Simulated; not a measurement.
# Ge3N4 (I-43d): the dielectric response by several routes, part 2 of 2

Wanted: ε∞ of Ge3N4 (I-43d) from perturbation theory, a sum over states and the RPA step of G0W0, with cost.

Linear response on PBEsol, plane waves, PAW. Known limits of the many-body steps: not at the basis limit; no spin-orbit coupling.

So far. Step 2 (Response to a homogeneous field): One over ε∞ averages 0.17, under the quarter of exact exchange in PBE0, which by this rule of thumb may open the gap too far. Step 3 (Independent-particle spectrum): The sum gives ε∞ = 6.15 without local fields.

### 4. RPA screening from the G0W0 run

G0W0 replaces the xc potential by the self-energy, built once from these orbitals. Only a window of levels is corrected, while the sums run over the empty bands that the input names.

This step: G0W0 on PBEsol, plane waves, PAW.

The input, input.yaml:

```yaml
crystal:
  lattice:
    - [-3.4326, 3.4326, 3.4326]
    - [3.4326, -3.4326, 3.4326]
    - [3.4326, 3.4326, -3.4326]
  atoms:
    - { symbol: Ge, position: [0.25, 0.125, 0.875] }
    - { symbol: Ge, position: [0.875, 0.25, 0.125] }
    - { symbol: Ge, position: [0.75, 0.375, 0.625] }
    - { symbol: Ge, position: [0.625, 0.75, 0.375] }
    - { symbol: Ge, position: [0.125, 0.875, 0.25] }
    - { symbol: Ge, position: [0.375, 0.625, 0.75] }
    - { symbol: "N", position: [0.5552, 0.5552, 0.5552] }
    - { symbol: "N", position: [0.4448, 0.5, 0.0] }
    - { symbol: "N", position: [0.5, 0.0, 0.9448] }
    - { symbol: "N", position: [0.0, 0.4448, 0.5] }
    - { symbol: "N", position: [0.9448, 0.5, 0.0] }
    - { symbol: "N", position: [0.0552, 0.0552, 0.0552] }
    - { symbol: "N", position: [0.0, 0.9448, 0.5] }
    - { symbol: "N", position: [0.5, 0.0, 0.4448] }
kpoints:
  mp_grid: { grid: [4, 4, 4] }
hamiltonian:
  xc: pbesol
scf:
  occupations: { method: fixed }
gw:
  n_empty_bands: 743
  ecut_chi: 160.0
  qp_bands: [v4, c4]
  qp_kpoints: band_edges
  screening: { model: contour_deformation }
```

Run with:

```
dft run input.yaml --threads 3 --pin off --max-ram 92160MiB --backend cuda --events-out ev --progress --plain --runs-dir out --devices 1 --max-vram 13GiB
```

Numbers of over 12 decimals in the logs are rounded to 6 here.

Output:

```text
GPUs: using 1 of 1 available (devices: 1).
[...]
GPU FFT provider: cuFFT
GPU libraries: cuBLAS 13.8.2, cuFFT 12.4.0, cuSOLVER 12.3.4
Crystal: 14 atoms, lattice volume = 161.782 Å³
Basis set: ecut = 420 eV, 3103 PW (Γ)
Bands: 76, of which v1, the nominal top of the filled ones, is band 62 counted from 1 (61 counted from 0)
Symmetry: 24 space group operations
[...]
k-points: 8 of 64 (time reversal used)
[...]
0    66     12.8111   -11.0835    -4.2751   -16.0340  0.8055    13.4917    13.4866  root
[...]
6    63     14.0660   -10.4138    -4.6233   -15.7318  0.7993    14.7674    14.7607  root
     6    64     14.0660   -10.4138    -4.6233   -15.7318  0.7993    14.7674    14.7607  root
     6    65     14.5219    -9.9584    -4.6587   -15.3083  0.7989    15.2201    15.2131  root
     6    66     14.5219    -9.9584    -4.6587   -15.3083  0.7989    15.2201    15.2131  root
[key lines of the parts left out:]
SCF converged after 7 iterations
Free energy (F): -28550.205093 eV
Fermi energy:    9.875895 eV
```

The job ended after 87 s (1 × NVIDIA H100 80GB HBM3 (shared by 6 runs) with 3 threads of AMD EPYC 7R13 (Zen 3), shared host; peak memory 2.6 GiB; 2.2 min of CPU time).

Numbers from this step:

* bands summed: 805
* RPA ε∞ on this mesh (eigenvalues): 5.849, 5.849, 5.849
* plane waves in the screening matrix: 767
* G0W0 gap on the mesh: 2.946 eV
* k of the valence top: 0, 0, -0.5
* k of the conduction bottom: 0, 0, 0
* starting gap on the mesh: 1.594 eV
* least direct G0W0 gap on the computed points: 2.996 eV

The gap on the mesh goes from 1.59 eV to 2.95 eV, a correction of +1.35 eV. Between the two edge states, bare exchange in place of the xc potential would open the gap by 8.74 eV, and correlation takes back 7.38 eV.

Mean over the mesh in bins of 0.25 1/Å. The static inverse dielectric function, diagonal by length of q+G:

```
length of q+G (Å⁻¹)  static inverse dielectric function, diagonal
               0.32                                         0.201
               0.54                                         0.238
               0.79                                         0.294
               1.03                                         0.353
               1.26                                         0.411
               1.52                                         0.473
               1.76                                         0.532
               2.02                                         0.588
               2.26                                         0.638
               2.49                                         0.683
               2.74                                         0.724
               3.01                                         0.763
               3.26                                         0.794
               3.51                                         0.820
               3.76                                         0.843
               4.00                                         0.863
               4.25                                         0.881
               4.50                                         0.899
               4.75                                         0.914
               5.00                                         0.927
               5.25                                         0.940
               5.50                                         0.950
               5.75                                         0.959
               6.00                                         0.966
               6.26                                         0.973
               6.43                                         0.976
```

### 5. The values together

Times are wall times on 1 × NVIDIA H100 80GB HBM3 (shared by 6 runs) with 3 threads of AMD EPYC 7R13 (Zen 3), shared host, good to a factor of about two.

```
                                          method                            mesh  ε∞, low  middle  high  mean  time
perturbation theory (local fields and xc kernel)  4×4×4 (response on 512 points)     5.97    5.97  5.97  5.97  48 s
               sum over states (no local fields)                           6×6×6     6.15    6.15  6.15  6.15  41 s
           RPA with local fields, on the GW mesh                           4×4×4     5.85    5.85  5.85  5.85  87 s
```

### 6. Outcome

```yaml
perturbation_theory_local_fields_and_xc_kernel: 5.97, 5.97, 5.97
sum_over_states_no_local_fields: 6.15, 6.15, 6.15
rpa_with_local_fields_on_the_gw_mesh: 5.85, 5.85, 5.85
```

What this shows: Mean Born effective charge: Ge1 3.46, N7 -2.60 e. The ε₂, xx=yy=zz has its highest peak at 6.3 eV. Distinct peaks of the loss function, xx=yy=zz stand at 21.7 and 23.5 eV; the one at 21.7 eV is strongest. The sum without local fields gives 6.15 in the mean against 5.97 by perturbation theory; local fields lower ε∞ and the xc kernel gives part of it back, though the sum also carries the error of its own mesh. The RPA values on the 4×4×4 mesh average 0.98 times those of perturbation theory (means 5.85 and 5.97). Without the xc kernel RPA should lie a little lower, and the mean does, by little. PBEsol usually puts the gap too low, which tends to raise ε∞. Ions are clamped, so the lattice part of the static constant is not in these numbers.

[Paths, hosts, dates, memory and timing lines, banners, echoed tables and standing remarks are left out of the program output.]

[Logs are printed without paths, hosts, clocks, repeated set-up lines and the standing remarks that a program may print on its own settings, such as how far it seeks lower states.]

[Runs of the session that timed out or met a known fault of the program may be left out.]

[Cells called generated may have been cut or substituted from an entry of the Crystallography Open Database or the Materials Project.]

[Hosts, paths, dates, database ids (printed as entryN), source tags and the programs' standing remarks are cut or masked in the printed files.]
